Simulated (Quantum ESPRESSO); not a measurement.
# SiC (Moissanite): potentials for phonons, part 2 of 3

Wanted: the same phonon run on SiC (Moissanite) at several levels.

Quantum ESPRESSO 7.5; DFT LDA, scalar-relativistic, plane waves, PseudoDojo norm-conserving pseudopotentials.

So far. Step 2 (A probe with smearing): A gap of 2.2 eV opens on this mesh, so the crystal is taken as an insulator; the start stands at -4.5 GPa. Step 4 (Ground state): The cell stands at -0.077 GPa, close enough for phonons.

## 5. Linear response at Γ

At q = 0 one unit cell holds all displacements; symmetry groups them into irreducible representations that are solved one by one. The response to a field gives ε∞ and the Born charges, which polar modes need.

The input, ph.in:

```
phonons
 &inputph
    prefix='x',
    outdir='./tmp',
    fildyn='g.dyn',
    tr2_ph=1.0d-18,
    epsil=.true.,
 /
0.000000000000 0.000000000000 0.000000000000
```

Started as:

```bash
> OMP_NUM_THREADS=1 mpirun -n 8 ph.x -nk 8 -in ph.in > ph.out
```

The program printed:

```text
[banners, grids, parts of the stress and lines that vanish by symmetry left out]
[banner, memory and clock lines left out]
Program PHONON v.7.5

     ./tmp/x.save/

     IMPORTANT: XC functional enforced from input :
     Exchange-correlation= PW
                           (   1   4   0   0   0   0   0)
     Any further DFT definition will be discarded
     Please, verify this is what you really want

     G-vector sticks info

     Reading collected, re-writing distributed wavefunctions in ./tmp/

     Number and degeneracy of irreps per q-point
       N         xq(1)         xq(2)         xq(3)   N irreps
       1   0.000000000   0.000000000   0.000000000       8
        1   1   1   1   2   2   2   2

     Calculation of q =    0.0000000   0.0000000   0.0000000

     phonons

     bravais-lattice index     =            4
     lattice parameter (alat)  =       5.7713  a.u.
     unit-cell volume          =     273.2194 (a.u.)^3
     number of atoms/cell      =            4
     number of atomic types    =            2
     kinetic-energy cut-off    =      82.0000  Ry
     charge density cut-off    =     328.0000  Ry
     convergence threshold     =      1.0E-18
     beta                      =       0.7000
     number of iterations used =            4
     Exchange-correlation= PW
                           (   1   4   0   0   0   0   0)

     celldm(1)=    5.77132  celldm(2)=    0.00000  celldm(3)=    1.64118
     celldm(4)=    0.00000  celldm(5)=    0.00000  celldm(6)=    0.00000

     crystal axes: (cart. coord. in units of alat)
               a(1) = (  1.0000  0.0000  0.0000 )
               a(2) = ( -0.5000  0.8660  0.0000 )
               a(3) = (  0.0000  0.0000  1.6412 )

     reciprocal axes: (cart. coord. in units 2 pi/alat)
               b(1) = (  1.0000  0.5774 -0.0000 )
               b(2) = (  0.0000  1.1547  0.0000 )
               b(3) = (  0.0000 -0.0000  0.6093 )

     Atoms inside the unit cell:

     Cartesian axes

     site n.  atom      mass           positions (alat units)
        1  Si     28.0850   tau(    1) = (   -0.00000    0.57735    0.00754  )
        2  Si     28.0850   tau(    2) = (    0.50000    0.28868    0.82813  )
        3  C      12.0110   tau(    3) = (   -0.00000    0.57735    0.62431  )
        4  C      12.0110   tau(    4) = (    0.50000    0.28868    1.44490  )

     Computing dynamical matrix for
                    q = (   0.0000000   0.0000000   0.0000000 )

     13 Sym.Ops. (with q -> -q+G )

     G cutoff =  276.7350  (  27367 G-vectors)     FFT grid: ( 36, 36, 60)
     number of k points=    48
                       cart. coord. in units 2pi/alat
        k(    1) = (   0.0000000   0.0000000   0.0000000), wk =   0.0041152
        k(    2) = (   0.0000000   0.0000000   0.1015530), wk =   0.0082305
        k(    3) = (   0.0000000   0.0000000   0.2031061), wk =   0.0082305
        [... further k-points left out ...]

     PseudoPot. # 1 for Si read from file:
     ./pseudo/Si.upf
     Pseudo is Norm-conserving + core correction, Zval =  4.0
     Using radial grid of 1510 points,  6 beta functions with:
                l(1) =   0
                l(2) =   0
                l(3) =   1
                l(4) =   1
                l(5) =   2
                l(6) =   2

     PseudoPot. # 2 for C  read from file:
     ./pseudo/C.upf
     Pseudo is Norm-conserving + core correction, Zval =  4.0
     Using radial grid of 1234 points,  4 beta functions with:
                l(1) =   0
                l(2) =   0
                l(3) =   1
                l(4) =   1

     Mode symmetry, C_6v (6mm)  point group:

     Electric field:
     Dielectric constant
     Born effective charges as d Force / d E

     Atomic displacements:
     There are    8 irreducible representations

     Representation     1      1 modes -  To be done

     Representation     2      1 modes -  To be done

     Representation     3      1 modes -  To be done

     Representation     4      1 modes -  To be done

     Representation     5      2 modes -  To be done

     Representation     6      2 modes -  To be done

     Representation     7      2 modes -  To be done

     Representation     8      2 modes -  To be done

     Alpha used in Ewald sum =   2.8000

     Electric Fields Calculation

      iter #   1   av.it.:   7.0
      thresh= 1.000E-02 alpha_mix =  0.700 |ddv_scf|^2 =  7.233E-08

      iter #   2   av.it.:  12.3
      thresh= 2.689E-05 alpha_mix =  0.700 |ddv_scf|^2 =  8.474E-10

      iter #   3   av.it.:  12.7
      thresh= 2.911E-06 alpha_mix =  0.700 |ddv_scf|^2 =  9.578E-11

      iter #   4   av.it.:  12.4
      thresh= 9.787E-07 alpha_mix =  0.700 |ddv_scf|^2 =  1.762E-11

      iter #   5   av.it.:  11.9
      thresh= 4.197E-07 alpha_mix =  0.700 |ddv_scf|^2 =  6.821E-14

      iter #   6   av.it.:  11.8
      thresh= 2.612E-08 alpha_mix =  0.700 |ddv_scf|^2 =  1.605E-15

      iter #   7   av.it.:  12.0
      thresh= 4.007E-09 alpha_mix =  0.700 |ddv_scf|^2 =  1.684E-17

      iter #   8   av.it.:  12.2
      thresh= 4.104E-10 alpha_mix =  0.700 |ddv_scf|^2 =  1.029E-19

     End of electric fields calculation

          Dielectric constant in cartesian axis

          (       6.888962608       0.000000000       0.000000000 )
          (       0.000000000       6.888962608      -0.000000000 )
          (       0.000000000      -0.000000000       7.192825469 )

          Effective charges (d Force / dE) in cartesian axis without acoustic sum rule applied (asr)

           atom    1  Si    Mean Z*:        2.74880
      Ex  (        2.68170       -0.00000       -0.00000 )
      Ey  (        0.00000        2.68170       -0.00000 )
      Ez  (        0.00000        0.00000        2.88300 )
           atom    2  Si    Mean Z*:        2.74880
      Ex  (        2.68170        0.00000        0.00000 )
      Ey  (        0.00000        2.68170       -0.00000 )
      Ez  (        0.00000        0.00000        2.88300 )
           atom    3  C     Mean Z*:       -2.75667
      Ex  (       -2.69361        0.00000        0.00000 )
      Ey  (        0.00000       -2.69361        0.00000 )
      Ez  (        0.00000       -0.00000       -2.88279 )
           atom    4  C     Mean Z*:       -2.75667
      Ex  (       -2.69361        0.00000        0.00000 )
      Ey  (        0.00000       -2.69361       -0.00000 )
      Ez  (       -0.00000       -0.00000       -2.88279 )

          Effective charges Sum: Mean:       -0.01574
             -0.02382        0.00000       -0.00000
              0.00000       -0.02382       -0.00000
             -0.00000       -0.00000        0.00042

          Effective charges (d Force / dE) in cartesian axis with asr applied:
           atom    1  Si    Mean Z*:        2.75274
      E*x (        2.68766       -0.00000       -0.00000 )
      E*y (       -0.00000        2.68766       -0.00000 )
      E*z (        0.00000        0.00000        2.88289 )
           atom    2  Si    Mean Z*:        2.75274
      E*x (        2.68766       -0.00000        0.00000 )
      E*y (        0.00000        2.68766       -0.00000 )
      E*z (        0.00000        0.00000        2.88289 )
           atom    3  C     Mean Z*:       -2.75274
      E*x (       -2.68766        0.00000        0.00000 )
      E*y (       -0.00000       -2.68766        0.00000 )
      E*z (        0.00000       -0.00000       -2.88289 )
           atom    4  C     Mean Z*:       -2.75274
      E*x (       -2.68766        0.00000        0.00000 )
      E*y (       -0.00000       -2.68766       -0.00000 )
      E*z (       -0.00000       -0.00000       -2.88289 )

     Representation #   1 mode #   1

     Self-consistent Calculation

      iter #   1   av.it.:   6.8
      thresh= 1.000E-02 alpha_mix =  0.700 |ddv_scf|^2 =  5.741E-07

      iter #   2   av.it.:  10.9
      thresh= 7.577E-05 alpha_mix =  0.700 |ddv_scf|^2 =  5.784E-09

      iter #   3   av.it.:  11.3
      thresh= 7.605E-06 alpha_mix =  0.700 |ddv_scf|^2 =  1.997E-10

      iter #   4   av.it.:  11.5
      thresh= 1.413E-06 alpha_mix =  0.700 |ddv_scf|^2 =  4.884E-11

      iter #   5   av.it.:  11.2
      thresh= 6.988E-07 alpha_mix =  0.700 |ddv_scf|^2 =  1.888E-13

      iter #   6   av.it.:  11.1
      thresh= 4.346E-08 alpha_mix =  0.700 |ddv_scf|^2 =  2.811E-15

[...]
End of self-consistent calculation

     Convergence has been achieved

     Representation #   2 mode #   2

     Self-consistent Calculation

[...]
End of self-consistent calculation

     Convergence has been achieved

     Representation #   3 mode #   3

     Self-consistent Calculation

[...]
End of self-consistent calculation

     Convergence has been achieved

     Representation #   4 mode #   4

     Self-consistent Calculation

[...]
End of self-consistent calculation

     Convergence has been achieved

     Representation #   5 modes #   5   6

     Self-consistent Calculation

[...]
End of self-consistent calculation

     Convergence has been achieved

     Representation #   6 modes #   7   8

     Self-consistent Calculation

[...]
End of self-consistent calculation

     Convergence has been achieved

     Representation #   7 modes #   9  10

     Self-consistent Calculation

[...]
End of self-consistent calculation

     Convergence has been achieved

     Representation #   8 modes #  11  12

     Self-consistent Calculation

      iter #   1   av.it.:   6.8
      thresh= 1.000E-02 alpha_mix =  0.700 |ddv_scf|^2 =  1.930E-07

      iter #   2   av.it.:  12.1
      thresh= 4.393E-05 alpha_mix =  0.700 |ddv_scf|^2 =  4.078E-09

      iter #   3   av.it.:  12.1
      thresh= 6.386E-06 alpha_mix =  0.700 |ddv_scf|^2 =  3.646E-11

      iter #   4   av.it.:  12.2
      thresh= 6.038E-07 alpha_mix =  0.700 |ddv_scf|^2 =  1.720E-13

      iter #   5   av.it.:  12.0
      thresh= 4.147E-08 alpha_mix =  0.700 |ddv_scf|^2 =  1.949E-15

      iter #   6   av.it.:  12.1
      thresh= 4.415E-09 alpha_mix =  0.700 |ddv_scf|^2 =  1.884E-17

      iter #   7   av.it.:  11.9
      thresh= 4.341E-10 alpha_mix =  0.700 |ddv_scf|^2 =  1.406E-19

     End of self-consistent calculation

     Convergence has been achieved

     Number of q in the star =    1
     List of q in the star:
          1   0.000000000   0.000000000   0.000000000

          Dielectric constant in cartesian axis

          (       6.888962608       0.000000000       0.000000000 )
          (       0.000000000       6.888962608      -0.000000000 )
          (       0.000000000      -0.000000000       7.192825469 )

          Effective charges (d Force / dE) in cartesian axis without acoustic sum rule applied (asr)

           atom    1  Si    Mean Z*:        2.74880
      Ex  (        2.68170       -0.00000       -0.00000 )
      Ey  (        0.00000        2.68170       -0.00000 )
      Ez  (        0.00000        0.00000        2.88300 )
           atom    2  Si    Mean Z*:        2.74880
      Ex  (        2.68170        0.00000        0.00000 )
      Ey  (        0.00000        2.68170       -0.00000 )
      Ez  (        0.00000        0.00000        2.88300 )
           atom    3  C     Mean Z*:       -2.75667
      Ex  (       -2.69361        0.00000        0.00000 )
      Ey  (        0.00000       -2.69361        0.00000 )
      Ez  (        0.00000       -0.00000       -2.88279 )
           atom    4  C     Mean Z*:       -2.75667
      Ex  (       -2.69361        0.00000        0.00000 )
      Ey  (        0.00000       -2.69361       -0.00000 )
      Ez  (       -0.00000       -0.00000       -2.88279 )

          Effective charges Sum: Mean:       -0.01574
             -0.02382        0.00000       -0.00000
              0.00000       -0.02382       -0.00000
             -0.00000       -0.00000        0.00042

          Effective charges (d Force / dE) in cartesian axis with asr applied:
           atom    1  Si    Mean Z*:        2.75274
      E*x (        2.68766       -0.00000       -0.00000 )
      E*y (       -0.00000        2.68766       -0.00000 )
      E*z (        0.00000        0.00000        2.88289 )
           atom    2  Si    Mean Z*:        2.75274
      E*x (        2.68766       -0.00000        0.00000 )
      E*y (        0.00000        2.68766       -0.00000 )
      E*z (        0.00000        0.00000        2.88289 )
           atom    3  C     Mean Z*:       -2.75274
      E*x (       -2.68766        0.00000        0.00000 )
      E*y (       -0.00000       -2.68766        0.00000 )
      E*z (        0.00000       -0.00000       -2.88289 )
           atom    4  C     Mean Z*:       -2.75274
      E*x (       -2.68766        0.00000        0.00000 )
      E*y (       -0.00000       -2.68766       -0.00000 )
      E*z (       -0.00000       -0.00000       -2.88289 )

     Diagonalizing the dynamical matrix

     q = (    0.000000000   0.000000000   0.000000000 )

 **************************************************************************
     freq (    1) =       0.020129 [THz] =       0.671436 [cm-1]
     freq (    2) =       0.020684 [THz] =       0.689960 [cm-1]
     freq (    3) =       0.020684 [THz] =       0.689960 [cm-1]
     freq (    4) =       7.763960 [THz] =     258.977821 [cm-1]
     freq (    5) =       7.763960 [THz] =     258.977821 [cm-1]
     freq (    6) =      17.958439 [THz] =     599.029054 [cm-1]
     freq (    7) =      23.034486 [THz] =     768.347752 [cm-1]
     freq (    8) =      23.034486 [THz] =     768.347752 [cm-1]
     freq (    9) =      23.130195 [THz] =     771.540259 [cm-1]
     freq (   10) =      24.030601 [THz] =     801.574578 [cm-1]
     freq (   11) =      24.030601 [THz] =     801.574578 [cm-1]
     freq (   12) =      25.277759 [THz] =     843.175268 [cm-1]
 **************************************************************************

     Mode symmetry, C_6v (6mm)  point group:

     freq (   1-   1) =          0.7  [cm-1]   --> A_1             I+R
     freq (   2-   3) =          0.7  [cm-1]   --> E_1             I+R
     freq (   4-   5) =        259.0  [cm-1]   --> E_2             R
     freq (   6-   6) =        599.0  [cm-1]   --> B_1
     freq (   7-   8) =        768.3  [cm-1]   --> E_2             R
     freq (   9-   9) =        771.5  [cm-1]   --> A_1             I+R
     freq (  10-  11) =        801.6  [cm-1]   --> E_1             I+R
     freq (  12-  12) =        843.2  [cm-1]   --> B_1
```

Elapsed: 3.6 min, on 8 MPI ranks of Arm Neoverse N1, shared host.

Numbers from this step:

```yaml
miss_of_the_charge_sum_rule: 0.02382 e
largest_acoustic_frequency_at_the_zone_centre_before_the_sum_rule: 0.69 cm⁻¹
highest_optical_zone_centre_mode_no_lo_to_term: 843.2 cm⁻¹
lowest_optical_zone_centre_mode: 259.0 cm⁻¹
mean_high_frequency_dielectric_constant: 6.990
largest_born_charge_in_size_third_of_the_trace: 2.757 e
```

Born charge (rows field, columns displacement), before the sum rule (e), principal values of the symmetric part by kind of site:

| atom | atoms with these values | low | middle | high | mean |
| --- | --- | --- | --- | --- | --- |
| Si1 | 2 | 2.68 | 2.68 | 2.88 | 2.75 |
| C3 | 2 | -2.88 | -2.69 | -2.69 | -2.76 |

In full for C3:

```
-2.69  0.00  0.00
 0.00 -2.69  0.00
 0.00  0.00 -2.88
```

High-frequency dielectric tensor:

```
6.89 0.00 0.00
0.00 6.89 0.00
0.00 0.00 7.19
```

The acoustic modes at Γ come out as far as 0.7 cm⁻¹ from zero, where they should vanish, a small numerical error; the Born charges miss their sum rule by 0.024 e, which is fair.

## 6. Zone-centre analysis

A rigid shift of the crystal must cost nothing, but grids and finite bases break this; the acoustic sum rule is imposed before the matrix is diagonalised again. With Born charges the intensities follow, and the static dielectric tensor.

The input, dynmat.in:

```
 &input
    fildyn='g.dyn',
    asr='crystal',
    fileig='dynmat.eig',
    lperm=.true.,
 /
```

Started as:

```bash
> dynmat.x -in dynmat.in > dynmat.out
```

The program printed:

```text
[banner, memory and clock lines left out]
Program DYNMAT v.7.5

     Reading Dynamical Matrix from file g.dyn
     ...Force constants read
     ...epsilon and Z* read
     Acoustic Sum Rule: || Z*(ASR) - Z*(orig)|| =    1.684649E-02
     Acoustic Sum Rule: ||dyn(ASR) - dyn(orig)||=    2.820687E-06
     A direction for q was not specified:TO-LO splitting will be absent

     Polarizability (A^3 units)
     multiply by 0.333695 for Clausius-Mossotti correction
        18.973343    0.000000    0.000000
         0.000000   18.973343   -0.000000
         0.000000   -0.000000   19.952343

     IR activities are in (D/A)^2/amu units

# mode   [cm-1]    [THz]      IR
    1     -0.00   -0.0000    0.0000
    2     -0.00   -0.0000    0.0000
    3     -0.00   -0.0000    0.0000
    4    258.98    7.7640    0.0000
    5    258.98    7.7640    0.0000
    6    599.03   17.9584    0.0000
    7    768.35   23.0345    0.0000
    8    768.35   23.0345    0.0000
    9    771.54   23.1302   45.5831
   10    801.57   24.0306   39.6181
   11    801.57   24.0306   39.6181
   12    843.18   25.2778    0.0000

Electronic dielectric permittivity tensor (relative, adimensional)
         6.888963    0.000000    0.000000
         0.000000    6.888963   -0.000000
         0.000000   -0.000000    7.192825

 ... with zone-center polar mode contributions
        10.137180   -0.000000    0.000000
        -0.000000   10.137180    0.000000
         0.000000    0.000000   11.226726

[end of the log left out, with the tail of the file of modes that dynmat.x writes under the same name]
```

Run time: 0.5 s. Hardware: 1 thread.

This step gave:

```yaml
mean_static_dielectric_constant: 10.50
```

Unit eigenvectors of the mass-weighted matrix after the sum rule; no LO-TO term. Modes at Γ, with each element's share of the kinetic energy:

| mode | frequency (cm⁻¹) | symmetry | Si % | C % |
| --- | --- | --- | --- | --- |
| 1 | 0.0 | acoustic | 70 | 30 |
| 2 | 0.0 | acoustic | 70 | 30 |
| 3 | 0.0 | acoustic | 70 | 30 |
| 4 | 259.0 | E2 | 74 | 26 |
| 5 | 259.0 | E2 | 74 | 26 |
| 6 | 599.0 | B1 | 100 | 0 |
| 7 | 768.4 | E2 | 26 | 74 |
| 8 | 768.4 | E2 | 26 | 74 |
| 9 | 771.5 | A1 | 30 | 70 |
| 10 | 801.6 | E1 | 30 | 70 |
| 11 | 801.6 | E1 | 30 | 70 |
| 12 | 843.2 | B1 | 0 | 100 |

Displacements in mode 4 (259.0 cm⁻¹), the largest set to 1:
```
Si1  0.74  1.00  0.00
Si2 -0.74 -1.00  0.00
C3  -0.68 -0.91  0.00
C4   0.68  0.91  0.00
```

Displacements in mode 9 (771.5 cm⁻¹), the largest set to 1:
```
Si1  0.00  0.00 -0.43
Si2  0.00  0.00 -0.43
C3   0.00  0.00  1.00
C4   0.00  0.00  1.00
```

Degenerate modes summed, no LO-TO term. Lines of the infrared spectrum (strongest = 100):

| position (cm⁻¹) | lines merged | label | IR intensity, relative |
| --- | --- | --- | --- |
| 259 | 2 | E2 | 0.0 |
| 599 | 1 | B1 | 0.0 |
| 768 | 2 | E2 | 0.0 |
| 772 | 1 | A1 | 58 |
| 802 | 2 | E1 | 100 |
| 843 | 1 | B1 | 0.0 |

Static dielectric tensor (ions relaxed, fixed cell):

```
10.14  0.00  0.00
 0.00 10.14  0.00
 0.00  0.00 11.23
```

The rule moves no optical mode by more than 0.1 cm⁻¹.

## 7. Modes along a direction of q (1 0 0)

A longitudinal polar mode sets up a macroscopic field that stiffens it; the term hangs on the direction from which q goes to zero.

The input, dynmat.in:

```
 &input
    fildyn='g.dyn',
    asr='crystal',
    fileig='dynmat.eig',
    q(1)=1.0,
    q(2)=0.0,
    q(3)=0.0,
 /
```

Started as:

```bash
> dynmat.x -in dynmat.in > dynmat.out
```

The program printed:

```text
[banner, memory and clock lines left out]
Program DYNMAT v.7.5

     Reading Dynamical Matrix from file g.dyn
     ...Force constants read
     ...epsilon and Z* read
     Acoustic Sum Rule: || Z*(ASR) - Z*(orig)|| =    1.684649E-02
     Acoustic Sum Rule: ||dyn(ASR) - dyn(orig)||=    2.820687E-06

     Polarizability (A^3 units)
     multiply by 0.333695 for Clausius-Mossotti correction
        18.973343    0.000000    0.000000
         0.000000   18.973343   -0.000000
         0.000000   -0.000000   19.952343

     IR activities are in (D/A)^2/amu units

# mode   [cm-1]    [THz]      IR
    1     -0.00   -0.0000    0.0000
    2      0.00    0.0000    0.0000
    3      0.00    0.0000    0.0000
    4    258.98    7.7640    0.0000
    5    258.98    7.7640    0.0000
    6    599.03   17.9584    0.0000
    7    768.35   23.0345    0.0000
    8    768.35   23.0345    0.0000
    9    771.54   23.1302   45.5831
   10    801.57   24.0306   39.6181
   11    843.18   25.2778    0.0000
   12    972.36   29.1505   39.6181

[end of the log left out, with the tail of the file of modes that dynmat.x writes under the same name]
```

It took 0.48 s on 1 thread.

This step gave:

```
highest mode moved by the LO-TO term : 972.4 cm⁻¹
```

Zone-centre frequencies as printed; negative means imaginary. Modes:

| mode | frequency (cm⁻¹) |
| --- | --- |
| 1 | 0 |
| 2 | 0 |
| 3 | 0 |
| 4 | 259 |
| 5 | 259 |
| 6 | 599 |
| 7 | 768.4 |
| 8 | 768.4 |
| 9 | 771.5 |
| 10 | 801.6 |
| 11 | 843.2 |
| 12 | 972.4 |

The field moves one mode, from 802 to 972 cm⁻¹; the others stay.

(Part 2 of 3 ends here.)

[Host names and launcher messages were left out of these logs when they were recorded.]

[Logs are printed without paths, hosts, clocks, repeated set-up lines and the standing remarks that a program may print on its own settings, such as how far it seeks lower states.]

[Hosts, paths, dates, database ids (printed as entryN), source tags and the programs' standing remarks are cut or masked in the printed files.]
